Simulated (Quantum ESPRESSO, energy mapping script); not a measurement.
## Spin model of NaNiO2 from collinear orders

Aim: the exchange couplings of NaNiO2 from the energies of a few collinear orders, and the ordering temperature that they give.

Program: Quantum ESPRESSO 7.5. Level of theory: PBE with U = 6 eV on Ni d, ortho-atomic projectors; plane waves, U on orthogonalised atomic orbitals unless named otherwise, collinear spin, no spin–orbit coupling. Results are calculated unless marked as measured.

**1. The starting structure**

It takes space group C2/m (No. 12, monoclinic). Conventional cell: a = 5.330 Å, b = 2.860 Å, c = 5.590 Å, α = 90.00°, β = 110.50°, γ = 90.00°. Na has 6 O at 2.29 to 2.34 Å nearest. Nearest to Ni lie 6 O at 1.95 to 2.17 Å. Nearest to O lie 3 Ni at 1.95 to 2.17 Å and 3 Na at 2.29 to 2.34 Å. Farther neighbours and most contacts between anions are not listed.

A Hubbard U penalises fractional filling of the shell. It raises the cost of virtual hops to the neighbours, so couplings that rest on such hops usually weaken. These runs use Quantum ESPRESSO.

**2. Probe run**

One run in the crystal's own cell, under PBE with U = 4.8 eV on Ni d, ortho-atomic projectors, Quantum ESPRESSO with GBRV potentials, shows which elements keep a moment. Transition or f elements with 0.3 μB or more enter the spin model; moments induced on other atoms do not.

Input file pw.in:

```
&control
  calculation = 'scf'
  prefix = 'pw'
  outdir = './tmp/'
  pseudo_dir = './pseudo/'
  verbosity = 'low'
/
&system
  ibrav = 0
  nat = 4
  ntyp = 3
  ecutwfc = 45
  ecutrho = 360
  nbnd = 30
  occupations = 'smearing'
  smearing = 'fd'
  degauss = 0.00367493
  nspin = 2
  starting_magnetization(1) = 0.1111
/
&electrons
  conv_thr = 1.0e-08
  electron_maxstep = 120
  mixing_beta = 0.3
  mixing_mode = 'plain'
/
ATOMIC_SPECIES
  Ni 58.6934 Ni.upf
  Na 22.9898 Na.upf
  O 15.9990 O.upf
CELL_PARAMETERS angstrom
  2.66500000 -1.43000000 0.00000000
  2.66500000 1.43000000 0.00000000
  -1.95765926 0.00000000 5.23599754
ATOMIC_POSITIONS crystal
  Ni 0.00000000 0.00000000 0.00000000
  Na 0.50000000 0.50000000 0.50000000
  O 0.27800000 0.27800000 0.79500000
  O 0.72200000 0.72200000 0.20500000
K_POINTS automatic
  10 10 5 0 0 0
HUBBARD {ortho-atomic}
U Ni-3d 4.8
```

Run with:

```
$ OMP_NUM_THREADS=1 mpirun -n 8 pw.x -nk 8 -in pw.in > pw.out
```

The program printed:

```text
Program PWSCF v.7.5 starts
[...]
unit-cell volume          =     269.3142 (a.u.)^3
     number of atoms/cell      =            4
[...]
number of electrons       =        39.00
     number of Kohn-Sham states=           30
     kinetic-energy cutoff     =      45.0000  Ry
     charge density cutoff     =     360.0000  Ry
     scf convergence threshold =      1.0E-08
[...]
Exchange-correlation= SLA  PW   PBE  PBE
[...]
Hubbard projectors: ortho-atomic
     Hubbard parameters of DFT+U (Dudarev formulation) in eV:
[...]
atomic species   magnetization
[...]
4 Sym. Ops., with inversion, found
[...]
number of k points=   141  Fermi-Dirac smearing, width (Ry)=  0.0037
[...]
Number of occupied Hubbard levels =    8.0000
     Atomic wfc used for Hubbard projectors are orthogonalized
[...]
iteration #  1     ecut=    45.00 Ry     beta= 0.30
[...]
Number of occupied Hubbard levels =    6.0181
     total energy              =    -500.20608574 Ry
     estimated scf accuracy    <      11.01056308 Ry
     total magnetization       =     3.28 Bohr mag/cell
     absolute magnetization    =     3.34 Bohr mag/cell
     iteration #  2     ecut=    45.00 Ry     beta= 0.30
[...]
total energy              =    -502.16247201 Ry
     estimated scf accuracy    <       7.35061962 Ry
     total magnetization       =     0.75 Bohr mag/cell
     absolute magnetization    =     0.76 Bohr mag/cell
     iteration #  3     ecut=    45.00 Ry     beta= 0.30
[...]
total energy              =    -502.93596121 Ry
     estimated scf accuracy    <       0.63423840 Ry
     total magnetization       =     2.87 Bohr mag/cell
     absolute magnetization    =     2.88 Bohr mag/cell
[...]
total energy              =    -503.11845885 Ry
[...]
iteration # 18     ecut=    45.00 Ry     beta= 0.30
[...]
total energy              =    -503.11845901 Ry
     estimated scf accuracy    <       0.00000004 Ry
     total magnetization       =     1.00 Bohr mag/cell
     absolute magnetization    =     1.27 Bohr mag/cell
     iteration # 19     ecut=    45.00 Ry     beta= 0.30
[...]
Magnetic moment per site  (integrated on atomic sphere of radius R)
     atom   1 (R=0.266)  charge= 15.2732  magn=  1.0025
     atom   2 (R=0.312)  charge=  7.9745  magn=  0.0015
     atom   3 (R=0.266)  charge=  5.3278  magn= -0.0166
     atom   4 (R=0.266)  charge=  5.3278  magn= -0.0166
     End of self-consistent calculation
     =================== HUBBARD OCCUPATIONS ===================
     ------------------------ ATOM    1 ------------------------
     Tr[ns(  1)] (up, down, total) =   4.60432  3.57951  8.18382
     Atomic magnetic moment for atom   1 =   1.02481
     SPIN  1
     eigenvalues:
       0.627  0.990  0.995  0.995  0.997
     eigenvectors (columns):
       0.000  0.352 -0.000  0.529 -0.772
       0.000  0.822 -0.000  0.220  0.525
[...]
occupation matrix ns (before diag.):
[...]
SPIN  2
     eigenvalues:
[...]
eigenvectors (columns):
[...]
occupation matrix ns (before diag.):
[...]
0.024 -0.370  0.000  0.696 -0.000
       0.000  0.000  0.297 -0.000  0.778
     Number of occupied Hubbard levels =    8.1838
     Number of k-points >= 100: set verbosity='high' to print the bands.
     the Fermi energy is     8.9117 ev
!    total energy              =    -503.11845908 Ry
     estimated scf accuracy    <          3.3E-09 Ry
     smearing contrib. (-TS)   =      -0.00005281 Ry
     internal energy E=F+TS    =    -503.11840627 Ry
     The total energy is F=E-TS. E is the sum of the following terms:
     one-electron contribution =    -345.35459360 Ry
     hartree contribution      =     191.52049388 Ry
     xc contribution           =     -64.53815921 Ry
     ewald contribution        =    -284.86759719 Ry
     Hubbard energy            =       0.12144984 Ry
     total magnetization       =     1.00 Bohr mag/cell
     absolute magnetization    =     1.27 Bohr mag/cell
     convergence has been achieved in  19 iterations
=------------------------------------------------------------------------------=
   JOB DONE.
=------------------------------------------------------------------------------=
```

It took 38 s on 8 MPI ranks of Arm Neoverse V2, shared host; peak memory 0.89 GiB; 5 min of CPU time.

Spin moment in the sphere by atom:

```csv
atom,spin moment in the sphere (μB)
Na1,0.00
Ni2,1.00
O3,-0.02
O4,-0.02
```

The run ends ferromagnetic; Ni carries the moments.

**3. Run 1 (parallel; cell A, 8 atoms)**

The parallel order is the zero of energy for this cell and mesh.

The potential files are GBRV's for PBE; pw.x takes the functional from them. The tables below number the atoms in the order of the source structure, while pw.in lists the atoms with a U first.

Input file pw.in:

```
&control
  calculation = 'scf'
  prefix = 'pw'
  outdir = './tmp/'
  pseudo_dir = './pseudo/'
  verbosity = 'low'
/
&system
  ibrav = 0
  nat = 8
  ntyp = 3
  ecutwfc = 45
  ecutrho = 360
  nbnd = 55
  occupations = 'smearing'
  smearing = 'fd'
  degauss = 0.00367493
  nspin = 2
  starting_magnetization(1) = 0.1111
/
&electrons
  conv_thr = 2.0e-08
  electron_maxstep = 120
  mixing_beta = 0.3
  mixing_mode = 'plain'
/
ATOMIC_SPECIES
  Ni 58.6934 Ni.upf
  Na 22.9898 Na.upf
  O 15.9990 O.upf
CELL_PARAMETERS angstrom
  2.66500000 -1.43000000 0.00000000
  -2.66500000 -4.29000000 0.00000000
  -0.70734074 1.43000000 -5.23599754
ATOMIC_POSITIONS crystal
  Ni 0.00000000 0.00000000 0.00000000
  Ni 0.50000000 0.50000000 0.00000000
  Na 0.25000000 0.75000000 0.50000000
  Na 0.75000000 0.25000000 0.50000000
  O 0.62200000 0.86100000 0.20500000
  O 0.12200000 0.36100000 0.20500000
  O 0.87800000 0.63900000 0.79500000
  O 0.37800000 0.13900000 0.79500000
K_POINTS automatic
  8 5 5 0 0 0
HUBBARD {ortho-atomic}
U Ni-3d 6
```

The program printed:

```text
[banner, memory and clock lines left out]
Program PWSCF v.7.5 starts
[...]
unit-cell volume          =     538.6284 (a.u.)^3
     number of atoms/cell      =            8
[...]
number of electrons       =        78.00
     number of Kohn-Sham states=           55
     kinetic-energy cutoff     =      45.0000  Ry
     charge density cutoff     =     360.0000  Ry
     scf convergence threshold =      2.0E-08
[...]
Exchange-correlation= SLA  PW   PBE  PBE
[...]
Hubbard projectors: ortho-atomic
     Hubbard parameters of DFT+U (Dudarev formulation) in eV:
[...]
atomic species   magnetization
[...]
2 Sym. Ops., with inversion, found
[...]
number of k points=   101  Fermi-Dirac smearing, width (Ry)=  0.0037
[...]
Number of occupied Hubbard levels =   16.0000
     Atomic wfc used for Hubbard projectors are orthogonalized
[...]
iteration #  1     ecut=    45.00 Ry     beta= 0.30
[...]
Number of occupied Hubbard levels =   12.1636
     total energy              =   -1000.66950953 Ry
     estimated scf accuracy    <      21.24879599 Ry
     total magnetization       =     6.60 Bohr mag/cell
     absolute magnetization    =     6.75 Bohr mag/cell
     iteration #  2     ecut=    45.00 Ry     beta= 0.30
[...]
total energy              =   -1004.30041942 Ry
     estimated scf accuracy    <      13.64694175 Ry
     total magnetization       =     1.76 Bohr mag/cell
     absolute magnetization    =     1.77 Bohr mag/cell
     iteration #  3     ecut=    45.00 Ry     beta= 0.30
[...]
total energy              =   -1005.78572664 Ry
     estimated scf accuracy    <       1.49399670 Ry
     total magnetization       =     5.97 Bohr mag/cell
     absolute magnetization    =     5.99 Bohr mag/cell
     iteration #  4     ecut=    45.00 Ry     beta= 0.30
[...]
total energy              =   -1006.00061661 Ry
     estimated scf accuracy    <       0.56686769 Ry
     total magnetization       =     3.21 Bohr mag/cell
     absolute magnetization    =     3.45 Bohr mag/cell
     iteration #  5     ecut=    45.00 Ry     beta= 0.30
[...]
total energy              =   -1006.08268065 Ry
     estimated scf accuracy    <       0.14318517 Ry
     total magnetization       =     3.27 Bohr mag/cell
     absolute magnetization    =     3.62 Bohr mag/cell
     iteration #  6     ecut=    45.00 Ry     beta= 0.30
[...]
total energy              =   -1006.13552034 Ry
     estimated scf accuracy    <       0.11795682 Ry
     total magnetization       =     2.02 Bohr mag/cell
     absolute magnetization    =     3.39 Bohr mag/cell
     iteration #  7     ecut=    45.00 Ry     beta= 0.30
[...]
total energy              =   -1006.16665580 Ry
     estimated scf accuracy    <       0.08073614 Ry
     total magnetization       =     2.00 Bohr mag/cell
     absolute magnetization    =     3.39 Bohr mag/cell
     iteration #  8     ecut=    45.00 Ry     beta= 0.30
[...]
total energy              =   -1006.17241627 Ry
     estimated scf accuracy    <       0.01774859 Ry
     total magnetization       =     2.00 Bohr mag/cell
     absolute magnetization    =     3.40 Bohr mag/cell
     iteration #  9     ecut=    45.00 Ry     beta= 0.30
[...]
total energy              =   -1006.17666666 Ry
     estimated scf accuracy    <       0.00985626 Ry
     total magnetization       =     2.00 Bohr mag/cell
     absolute magnetization    =     3.39 Bohr mag/cell
     iteration # 10     ecut=    45.00 Ry     beta= 0.30
[...]
total energy              =   -1006.17803064 Ry
     estimated scf accuracy    <       0.00090204 Ry
     total magnetization       =     2.00 Bohr mag/cell
     absolute magnetization    =     3.36 Bohr mag/cell
[...]
total energy              =   -1006.17921293 Ry
[...]
iteration # 19     ecut=    45.00 Ry     beta= 0.30
[...]
total energy              =   -1006.17921325 Ry
     estimated scf accuracy    <       0.00000033 Ry
     total magnetization       =     2.00 Bohr mag/cell
     absolute magnetization    =     3.08 Bohr mag/cell
     iteration # 20     ecut=    45.00 Ry     beta= 0.30
[...]
total energy              =   -1006.17921346 Ry
     estimated scf accuracy    <       0.00000021 Ry
     total magnetization       =     2.00 Bohr mag/cell
     absolute magnetization    =     3.08 Bohr mag/cell
     iteration # 21     ecut=    45.00 Ry     beta= 0.30
[...]
total energy              =   -1006.17921355 Ry
     estimated scf accuracy    <       0.00000011 Ry
     total magnetization       =     2.00 Bohr mag/cell
     absolute magnetization    =     3.08 Bohr mag/cell
     iteration # 22     ecut=    45.00 Ry     beta= 0.30
[...]
total energy              =   -1006.17921377 Ry
     estimated scf accuracy    <       0.00000002 Ry
     total magnetization       =     2.00 Bohr mag/cell
     absolute magnetization    =     3.08 Bohr mag/cell
     iteration # 23     ecut=    45.00 Ry     beta= 0.30
[...]
Magnetic moment per site  (integrated on atomic sphere of radius R)
     atom   1 (R=0.266)  charge= 15.2699  magn=  1.1681
     atom   2 (R=0.266)  charge= 15.2698  magn=  1.1681
     atom   3 (R=0.312)  charge=  7.9751  magn=  0.0007
     atom   4 (R=0.312)  charge=  7.9751  magn=  0.0007
     atom   5 (R=0.266)  charge=  5.3307  magn= -0.0963
     atom   6 (R=0.266)  charge=  5.3308  magn= -0.0963
     atom   7 (R=0.266)  charge=  5.3308  magn= -0.0963
     atom   8 (R=0.266)  charge=  5.3307  magn= -0.0963
     End of self-consistent calculation
     =================== HUBBARD OCCUPATIONS ===================
     ------------------------ ATOM    1 ------------------------
     Tr[ns(  1)] (up, down, total) =   4.68333  3.48058  8.16392
     Atomic magnetic moment for atom   1 =   1.20275
     SPIN  1
     eigenvalues:
       0.706  0.990  0.995  0.996  0.997
     eigenvectors (columns):
       0.000 -0.248  0.560 -0.026  0.790
      -0.001 -0.808  0.330 -0.015 -0.488
      -0.834  0.002  0.028  0.551 -0.001
      -0.001 -0.535 -0.758  0.040  0.371
       0.552  0.002  0.041  0.833 -0.001
     occupation matrix ns (before diag.):
       0.996 -0.002  0.000 -0.000 -0.000
      -0.002  0.992 -0.000 -0.003  0.000
       0.000 -0.000  0.794 -0.000  0.133
      -0.000 -0.003 -0.000  0.994  0.000
[...]
SPIN  2
     eigenvalues:
[...]
eigenvectors (columns):
[...]
occupation matrix ns (before diag.):
[...]
------------------------ ATOM    2 ------------------------
     Tr[ns(  2)] (up, down, total) =   4.68332  3.48056  8.16389
     Atomic magnetic moment for atom   2 =   1.20276
     SPIN  1
     eigenvalues:
[...]
eigenvectors (columns):
[...]
occupation matrix ns (before diag.):
[...]
SPIN  2
     eigenvalues:
[...]
eigenvectors (columns):
[...]
occupation matrix ns (before diag.):
       0.992  0.032 -0.000  0.026  0.000
       0.032  0.509  0.000 -0.391  0.000
      -0.000  0.000  0.542  0.000  0.325
       0.026 -0.391  0.000  0.679 -0.000
       0.000  0.000  0.325 -0.000  0.760
     Number of occupied Hubbard levels =   16.3278
     Number of k-points >= 100: set verbosity='high' to print the bands.
     the Fermi energy is     8.7463 ev
!    total energy              =   -1006.17921379 Ry
     estimated scf accuracy    <       0.00000001 Ry
     smearing contrib. (-TS)   =      -0.00029337 Ry
     internal energy E=F+TS    =   -1006.17892042 Ry
     The total energy is F=E-TS. E is the sum of the following terms:
     one-electron contribution =    -690.61786864 Ry
     hartree contribution      =     383.01905072 Ry
     xc contribution           =    -129.11642404 Ry
     ewald contribution        =    -569.73519437 Ry
     Hubbard energy            =       0.27151591 Ry
     total magnetization       =     2.00 Bohr mag/cell
     absolute magnetization    =     3.08 Bohr mag/cell
     convergence has been achieved in  23 iterations
```

It took 2.3 min on 8 MPI ranks; peak memory 1.5 GiB; 19 min of CPU time.

Spin moment in the sphere by atom:

```csv
atom,spin moment in the sphere (μB)
Na1,0.00
Na2,0.00
Ni3,1.17
Ni4,1.17
O5,-0.10
O6,-0.10
O7,-0.10
O8,-0.10
```

The run ends ferromagnetic.

**4. Order 2: compensated +−, cell A of 8 atoms**

This order reverses 2 of the 2 neighbours at 2.86 Å, 2 of the 4 neighbours at 3.02 Å and 2 of the 4 neighbours at 5.05 Å, counted for an average magnetic atom.

pw.in: that of step 3 with these lines changed.

```diff
@@ -10,6 +10,6 @@
   nat = 8
-  ntyp = 3
+  ntyp = 4
   ecutwfc = 45
   ecutrho = 360
-  nbnd = 55
+  nbnd = 52
   occupations = 'smearing'
@@ -19,2 +19,3 @@
   starting_magnetization(1) = 0.1111
+  starting_magnetization(2) = -0.1111
 /
@@ -27,3 +28,4 @@
 ATOMIC_SPECIES
-  Ni 58.6934 Ni.upf
+  Ni1 58.6934 Ni.upf
+  Ni2 58.6934 Ni.upf
   Na 22.9898 Na.upf
@@ -35,4 +37,4 @@
 ATOMIC_POSITIONS crystal
-  Ni 0.00000000 0.00000000 0.00000000
-  Ni 0.50000000 0.50000000 0.00000000
+  Ni1 0.00000000 0.00000000 0.00000000
+  Ni2 0.50000000 0.50000000 0.00000000
   Na 0.25000000 0.75000000 0.50000000
@@ -46,2 +48,3 @@
 HUBBARD {ortho-atomic}
-U Ni-3d 6
+U Ni1-3d 6
+U Ni2-3d 6
```

The program printed:

```text
[banner, memory and clock lines left out]
Program PWSCF v.7.5 starts
[...]
unit-cell volume          =     538.6284 (a.u.)^3
     number of atoms/cell      =            8
[...]
number of electrons       =        78.00
     number of Kohn-Sham states=           52
     kinetic-energy cutoff     =      45.0000  Ry
     charge density cutoff     =     360.0000  Ry
     scf convergence threshold =      2.0E-08
[...]
Exchange-correlation= SLA  PW   PBE  PBE
[...]
Hubbard projectors: ortho-atomic
     Hubbard parameters of DFT+U (Dudarev formulation) in eV:
[...]
atomic species   magnetization
[...]
2 Sym. Ops., with inversion, found
[...]
number of k points=   101  Fermi-Dirac smearing, width (Ry)=  0.0037
[...]
Number of occupied Hubbard levels =   16.0000
     Atomic wfc used for Hubbard projectors are orthogonalized
[...]
iteration #  1     ecut=    45.00 Ry     beta= 0.30
[...]
Number of occupied Hubbard levels =   12.2099
     total energy              =   -1000.79593200 Ry
     estimated scf accuracy    <      20.87882998 Ry
     total magnetization       =     0.00 Bohr mag/cell
     absolute magnetization    =     6.42 Bohr mag/cell
     iteration #  2     ecut=    45.00 Ry     beta= 0.30
[...]
total energy              =   -1004.33306164 Ry
     estimated scf accuracy    <      13.20414530 Ry
     total magnetization       =    -0.00 Bohr mag/cell
     absolute magnetization    =     1.33 Bohr mag/cell
     iteration #  3     ecut=    45.00 Ry     beta= 0.30
[...]
total energy              =   -1005.83994039 Ry
     estimated scf accuracy    <       1.50603027 Ry
     total magnetization       =    -0.00 Bohr mag/cell
     absolute magnetization    =     5.40 Bohr mag/cell
[...]
total energy              =   -1006.04985711 Ry
[...]
iteration # 98     ecut=    45.00 Ry     beta= 0.30
[...]
total energy              =   -1006.04985714 Ry
     estimated scf accuracy    <       0.00000003 Ry
     total magnetization       =     0.00 Bohr mag/cell
     absolute magnetization    =     4.37 Bohr mag/cell
     iteration # 99     ecut=    45.00 Ry     beta= 0.30
[...]
Magnetic moment per site  (integrated on atomic sphere of radius R)
     atom   1 (R=0.266)  charge= 15.2082  magn=  1.8703
     atom   2 (R=0.266)  charge= 15.2082  magn= -1.8701
     atom   3 (R=0.312)  charge=  7.9777  magn=  0.0000
[...]
atom   7 (R=0.266)  charge=  5.3509  magn= -0.0351
     atom   8 (R=0.266)  charge=  5.3509  magn=  0.0353
     End of self-consistent calculation
     =================== HUBBARD OCCUPATIONS ===================
     ------------------------ ATOM    1 ------------------------
     Tr[ns(  1)] (up, down, total) =   4.95361  3.06165  8.01526
     Atomic magnetic moment for atom   1 =   1.89195
     SPIN  1
     eigenvalues:
       0.973  0.988  0.997  0.997  0.998
     eigenvectors (columns):
       0.001 -0.036 -0.562 -0.404 -0.721
       0.273 -0.820 -0.257 -0.225  0.368
[...]
occupation matrix ns (before diag.):
[...]
SPIN  2
     eigenvalues:
[...]
eigenvectors (columns):
[...]
occupation matrix ns (before diag.):
[...]
------------------------ ATOM    2 ------------------------
     Tr[ns(  2)] (up, down, total) =   3.06171  4.95352  8.01523
     Atomic magnetic moment for atom   2 =  -1.89182
     SPIN  1
     eigenvalues:
[...]
eigenvectors (columns):
[...]
occupation matrix ns (before diag.):
[...]
SPIN  2
     eigenvalues:
[...]
eigenvectors (columns):
[...]
occupation matrix ns (before diag.):
[...]
0.000 -0.005  0.002  0.995 -0.002
       0.000 -0.002  0.011 -0.002  0.990
     Number of occupied Hubbard levels =   16.0305
     Number of k-points >= 100: set verbosity='high' to print the bands.
     the Fermi energy is     8.7728 ev
!    total energy              =   -1006.04985725 Ry
     estimated scf accuracy    <       0.00000002 Ry
     smearing contrib. (-TS)   =      -0.00331035 Ry
     internal energy E=F+TS    =   -1006.04654690 Ry
     The total energy is F=E-TS. E is the sum of the following terms:
     one-electron contribution =    -689.11199184 Ry
     hartree contribution      =     381.66558011 Ry
     xc contribution           =    -129.15936155 Ry
     ewald contribution        =    -569.73519437 Ry
     Hubbard energy            =       0.29442075 Ry
     total magnetization       =     0.00 Bohr mag/cell
     absolute magnetization    =     4.37 Bohr mag/cell
     convergence has been achieved in  99 iterations
```

The job ended after 8.5 min (8 MPI ranks; peak memory 1.5 GiB; 68 min of CPU time).

Spin moment in the sphere by atom:

```csv
atom,spin moment in the sphere (μB)
Na1,0.00
Na2,0.00
Ni3,1.87
Ni4,-1.87
O5,0.04
O6,-0.04
O7,-0.04
O8,0.04
```

The run ends antiferromagnetic, 890.25 meV a magnetic atom above the parallel order of its cell, a difference that unlike orbital or electronic states can set, not exchange alone (energies taken at zero occupation width, not the printed F).

(Continued in part 2 of 2.)

[Logs and program files are shortened in this print: banners, set-up blocks, solver, clock and traceback lines can be left out without a mark of their own.]

[Logs are printed without paths, hosts, clocks, repeated set-up lines and the standing remarks that a program may print on its own settings, such as how far it seeks lower states.]

[Hosts, paths, dates, database ids (printed as entryN), source tags and the programs' standing remarks are cut or masked in the printed files.]

[Where a cell is said to come from a database of computed structures, the database is the Materials Project.]
